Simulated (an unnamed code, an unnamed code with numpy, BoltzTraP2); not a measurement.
# Carriers in CdBr2, part 3 of 4

Aim: where do the bands of CdBr2 have their extrema, how heavy are electrons and holes, and what Seebeck coefficient follows?

unnamed code; DFT LDA, scalar-relativistic, plane waves, PAW.

So far. Step 5 (Bands over the whole zone): The path shows an indirect gap of 2.60 eV (valence top between Γ and S0, conduction bottom at Γ). The least direct gap is 2.83 eV. Step 8 (Effective masses): The refined gap is 2.604 eV, 9 meV under the value on the ground-state mesh, which misses an extremum.

The database entry behind the starting cell has ideal inner coordinates that were not refined, so it need not match the best structure at ambient conditions.

## (9) Transport from the interpolated bands

The bands are interpolated by star functions and summed on a fine mesh. With rigid bands and one relaxation time τ, the Seebeck coefficient is free of τ and the conductivities scale with it.

This step: DFT LDA, scalar-relativistic, plane waves, PAW (unnamed code with numpy post-processing).

This step gave:

```
hole density-of-states mass at 300 K     : 7.95 m_e, all valleys
electron density-of-states mass at 300 K : 0.235 m_e, all valleys; rough where light
gap used                                 : 2.604 eV
```

Rigid bands, constant relaxation time; rows that the mesh does not resolve are left out; y agrees with x. Transport, by row, the first 40 of 48 rows:

```
T (K)  doping (cm^-3, + holes)  mu - E_VBM (eV)  S x (uV/K)  S z (uV/K)  sigma/tau x (1/(Ω m s))  sigma/tau z (1/(Ω m s))  kappa_e/tau x (W/(m K s))  kappa_e/tau z (W/(m K s))  S² sigma/tau x (W/(m K² s))  S² sigma/tau z (W/(m K² s))  R_H, B along z (cm³/C)  Lorenz number (1e-8 V²/K²)  conductivity mass (m_e)  minority/majority carriers  mean S with tau ~ 1/DOS (uV/K)
  300                 -1.00e21            3.362       -29.2       -28.2                  6.16e19                  5.74e19                    4.46e14                    4.16e14                      5.25e10                      4.56e10                -0.00626                        2.41                    0.468                    1.80e-57                            -6.7
  300                 -3.00e20            3.156       -28.2       -27.3                  2.42e19                  2.34e19                    1.91e14                    1.83e14                      1.92e10                      1.75e10                 -0.0209                        2.62                    0.353                    1.80e-53                            36.4
  300                 -1.00e20            2.906       -35.3       -34.7                  9.79e18                  9.59e18                    7.01e13                    6.83e13                      1.22e10                      1.16e10                 -0.0625                        2.38                     0.29                    8.60e-49                           -16.8
  300                 -3.00e19            2.744       -72.5       -72.3                  3.26e18                  3.21e18                    2.20e13                    2.16e13                      1.72e10                      1.68e10                  -0.209                        2.25                     0.26                    1.50e-45                           -44.6
  300                 -1.00e19            2.666      -131.5      -131.5                  1.14e18                  1.12e18                    7.03e12                    6.91e12                      1.97e10                      1.94e10                  -0.625                        2.06                    0.249                    9.20e-44                           -94.3
  300                 -3.00e18            2.615      -218.2      -218.3                  3.49e17                  3.43e17                    2.01e12                    1.98e12                      1.66e10                      1.64e10                   -2.08                        1.92                    0.243                    2.20e-42                          -173.8
  300                 -1.00e18             2.58      -307.4      -307.4                  1.17e17                  1.15e17                    6.58e11                    6.47e11                      1.11e10                      1.09e10                   -6.25                        1.87                    0.242                    2.50e-41                          -260.2
  300                 -1.00e17            2.518      -503.3      -503.2                  1.18e16                  1.16e16                    6.51e10                    6.41e10                       2.98e9                       2.93e9                   -62.5                        1.85                    0.241                    2.80e-39                          -454.6
  300                  1.00e17           0.2232       962.6       959.6                  1.77e15                  4.08e15                     9.51e9                    1.88e10                       1.64e9                       3.76e9                    54.4                        1.65                     1.11                    2.90e-39                           909.8
  300                  1.00e18           0.1637       764.2       761.2                  1.77e16                  4.08e16                    9.51e10                    1.88e11                      1.04e10                      2.36e10                    5.44                        1.65                     1.11                    2.90e-41                           711.4
  300                  3.00e18           0.1352       669.5       666.5                  5.32e16                  1.22e17                    2.85e11                    5.65e11                      2.38e10                      5.44e10                    1.81                        1.65                     1.11                    3.20e-42                           616.8
  300                  1.00e19            0.104       565.9       562.8                  1.77e17                  4.08e17                    9.51e11                    1.88e12                      5.68e10                      1.29e11                   0.544                        1.65                     1.11                    2.90e-43                           513.2
  300                  3.00e19           0.0753       471.5       468.3                  5.31e17                  1.22e18                    2.85e12                    5.65e12                      1.18e11                      2.68e11                   0.181                        1.66                     1.11                    3.10e-44                             419
  300                  1.00e20           0.0432       368.8       365.2                  1.77e18                  4.07e18                    9.53e12                    1.88e13                      2.40e11                      5.43e11                  0.0543                        1.66                     1.11                    2.70e-45                           316.8
  300                  3.00e20            0.012       277.1       272.3                  5.25e18                  1.22e19                    2.87e13                    5.66e13                      4.03e11                      9.01e11                   0.018                        1.68                     1.12                    2.70e-46                           226.5
  300                  1.00e21          -0.0284         183       173.8                  1.70e19                  3.94e19                    9.64e13                    1.89e14                      5.70e11                      1.19e12                 0.00533                        1.73                     1.15                    1.70e-47                           136.9
  600                 -1.00e21            3.352         -56       -53.8                  6.06e19                  5.64e19                    8.73e14                    8.10e14                      1.90e11                      1.64e11                -0.00631                         2.4                    0.476                    1.20e-28                             1.6
  600                 -3.00e20            3.129       -59.4       -57.4                  2.37e19                  2.29e19                    3.96e14                    3.77e14                      8.37e10                      7.53e10                 -0.0211                        2.77                    0.361                    3.00e-26                            26.3
  600                 -1.00e20            2.896       -70.6       -69.8                  9.62e18                  9.39e18                    1.34e14                    1.31e14                      4.79e10                      4.58e10                 -0.0626                        2.33                    0.295                    8.20e-24                           -33.5
  600                 -3.00e19            2.727      -131.4      -130.9                  3.17e18                  3.11e18                    3.93e13                    3.84e13                      5.47e10                      5.34e10                  -0.209                        2.06                    0.268                    7.10e-22                           -88.8
  600                 -1.00e19            2.633      -208.9      -208.6                  1.10e18                  1.08e18                    1.27e13                    1.24e13                      4.78e10                      4.68e10                  -0.627                        1.93                    0.259                    1.30e-20                          -161.3
  600                 -3.00e18            2.557      -305.7      -305.5                  3.33e17                  3.27e17                    3.74e12                    3.66e12                      3.11e10                      3.06e10                   -2.09                        1.87                    0.255                    1.90e-19                          -255.4
  600                 -1.00e18            2.496      -398.3      -398.1                  1.12e17                  1.10e17                    1.24e12                    1.21e12                      1.77e10                      1.74e10                   -6.27                        1.85                    0.254                    1.90e-18                          -347.1
  600                 -1.00e17            2.375      -595.8      -595.6                  1.12e16                  1.10e16                    1.23e11                    1.21e11                       3.96e9                       3.89e9                   -62.7                        1.84                    0.254                    1.90e-16                          -544.1
  600                  1.00e17           0.5044        1046        1027                  1.60e15                  3.36e15                    1.45e10                    2.47e10                       1.75e9                       3.54e9                    50.3                        1.37                     1.29                    1.90e-16                            1004
  600                  1.00e18           0.3854       847.5       828.8                  1.60e16                  3.36e16                    1.45e11                    2.47e11                      1.15e10                      2.31e10                    5.03                        1.37                     1.29                    1.90e-18                             805
  600                  3.00e18           0.3286       752.9       734.2                  4.80e16                  1.01e17                    4.36e11                    7.41e11                      2.72e10                      5.43e10                    1.68                        1.37                     1.29                    2.20e-19                           710.4
  600                  1.00e19           0.2662       649.1       630.4                  1.60e17                  3.36e17                    1.45e12                    2.47e12                      6.74e10                      1.33e11                   0.503                        1.37                     1.29                    1.90e-20                           606.7
  600                  3.00e19           0.2092       554.5       535.8                  4.80e17                  1.01e18                    4.36e12                    7.41e12                      1.48e11                      2.89e11                   0.168                        1.37                     1.29                    2.10e-21                           512.2
  600                  1.00e20           0.1463         451       432.2                  1.60e18                  3.34e18                    1.45e13                    2.47e13                      3.25e11                      6.25e11                  0.0502                        1.37                     1.29                    1.90e-22                             409
  600                  3.00e20           0.0876       357.1       337.9                  4.77e18                  9.95e18                    4.36e13                    7.41e13                      6.09e11                      1.14e12                  0.0167                        1.38                      1.3                    2.00e-23                             316
  600                  1.00e21           0.0186       255.8       235.4                  1.57e19                  3.22e19                    1.45e14                    2.47e14                      1.03e12                      1.78e12                 0.00493                        1.41                     1.33                    1.60e-24                           217.9
  900                 -1.00e21            3.334       -79.1       -75.9                  5.91e19                  5.49e19                    1.26e15                    1.17e15                      3.70e11                      3.17e11                -0.00638                        2.37                    0.488                    6.70e-19                            15.5
  900                 -3.00e20            3.095       -91.3       -88.3                  2.30e19                  2.21e19                    5.87e14                    5.54e14                      1.92e11                      1.72e11                 -0.0214                        2.82                    0.373                    4.90e-17                            12.9
  900                 -1.00e20            2.874      -110.4      -108.9                  9.26e18                  9.02e18                    2.07e14                    1.98e14                      1.13e11                      1.07e11                 -0.0633                        2.47                    0.307                    2.50e-15                             -50
  900                 -3.00e19            2.697      -179.6      -178.7                  3.04e18                  2.98e18                    5.85e13                    5.65e13                      9.80e10                      9.50e10                   -0.21                        2.13                     0.28                    8.30e-14                          -124.1
  900                 -1.00e19            2.582      -262.9      -262.1                  1.04e18                  1.02e18                    1.90e13                    1.83e13                      7.21e10                      7.03e10                   -0.63                        2.01                    0.272                    1.10e-12                          -206.2
  900                 -3.00e18            2.478      -362.4      -361.6                  3.16e17                  3.10e17                    5.62e12                    5.44e12                      4.16e10                      4.06e10                    -2.1                        1.96                    0.269                    1.40e-11                          -304.9
  900                 -1.00e18             2.39      -455.8      -455.1                  1.06e17                  1.04e17                    1.87e12                    1.81e12                      2.20e10                      2.15e10                    -6.3                        1.95                    0.268                    1.30e-10                            -398
  900                 -1.00e17             2.21      -653.6      -652.9                  1.06e16                  1.04e16                    1.86e11                    1.80e11                       4.53e9                       4.43e9                     -63                        1.94                    0.268                     1.30e-8                          -595.8
```

Mean of the diagonal. Table of Seebeck coefficient by p-type doping:

```
p-type doping (cm^-3)  300 K (μV/K)  600 K (μV/K)  900 K (μV/K)
               1.0e17           962          1040          1076
               1.0e18           763           841           877
               3.0e18           668           747           783
               1.0e19           565           643           679
               3.0e19           470           548           584
               1.0e20           368           445           481
               3.0e20           276           351           386
               1.0e21           180           249           283
```

Density of states against energy, zero at the valence-band maximum; read off at these points:

energy (eV), density of states (states/eV/cell) and a bar:
```
    -1.50       3.50 ##################
    -1.40       2.72 ##############
    -1.30       2.22 ############
    -1.20       2.22 ############
    -1.10       2.69 ##############
    -1.00       3.00 ################
    -0.90       3.99 #####################
    -0.82       4.87 ##########################
    -0.80       4.67 #########################
    -0.70       4.15 ######################
    -0.60       3.14 #################
    -0.50       4.24 ######################
    -0.40       4.92 ##########################
    -0.30       5.29 ############################
    -0.22       5.69 ##############################
    -0.20       5.62 ##############################
    -0.10       4.86 ##########################
     0.00       0.34 ##
     0.10       0.00 
     0.20       0.00 
     0.30       0.00 
     0.40       0.00 
     0.50       0.00 
     0.60       0.00 
     0.70       0.00 
     0.80       0.00 
     0.90       0.00 
     1.00       0.00 
     1.10       0.00 
     1.20       0.00 
     1.30       0.00 
     1.40       0.00 
     1.50       0.00 
     1.60       0.00 
     1.70       0.00 
     1.80       0.00 
     1.90       0.00 
     2.00       0.00 
     2.10       0.00 
     2.20       0.00 
     2.30       0.00 
     2.40       0.00 
     2.50       0.00 
     2.60       0.00 
     2.70       0.02 
     2.80       0.03 
     2.90       0.04 
     3.00       0.06 
     3.10       0.06 
     3.20       0.20 #
     3.30       0.35 ##
     3.40       0.46 ##
     3.50       0.59 ###
     3.60       0.77 ####
     3.70       0.92 #####
     3.80       1.18 ######
     3.90       1.48 ########
     4.00       2.11 ###########
     4.10       3.05 ################
```

Settings: bands on 15×15×15 points, 1948 star functions (5 a point), sums on 99×99×99; no shift of the gap.

The thermal density-of-states mass of electrons, 0.23 mₑ, agrees with 0.23 mₑ from the curvature and the valley count.

Wall times in the study that this comes from, which may hold more runs than are used here (unnamed code, LDA, CdBr2, 3 atoms, cutoff 420 eV), all on 2 threads of Intel Xeon Platinum 8488C (Sapphire Rapids), shared host:

| run | k-mesh | dense mesh | runs | wall time |
| --- | --- | --- | --- | --- |
| SCF | 6×6×6 | – | 1 | 2.4 s |
| cell relaxation | 9×9×9 | – | 3 | 16 to 22 s each |
| SCF, dense-mesh levels and bands, from a saved state | 9×9×9 | 15×15×15 | 1 | 10 s |
| SCF and states at listed k-points, from a saved state | 9×9×9 | – | 3 | 3.6 to 7.3 s each |

[end of part 3 of 4]

[Launcher and loader lines and one remark on files are left out of these logs.]

[Logs are printed without paths, hosts, clocks, repeated set-up lines and the standing remarks that a program may print on its own settings, such as how far it seeks lower states.]

[Hosts, paths, dates, database ids (printed as entryN), source tags and the programs' standing remarks are cut or masked in the printed files.]
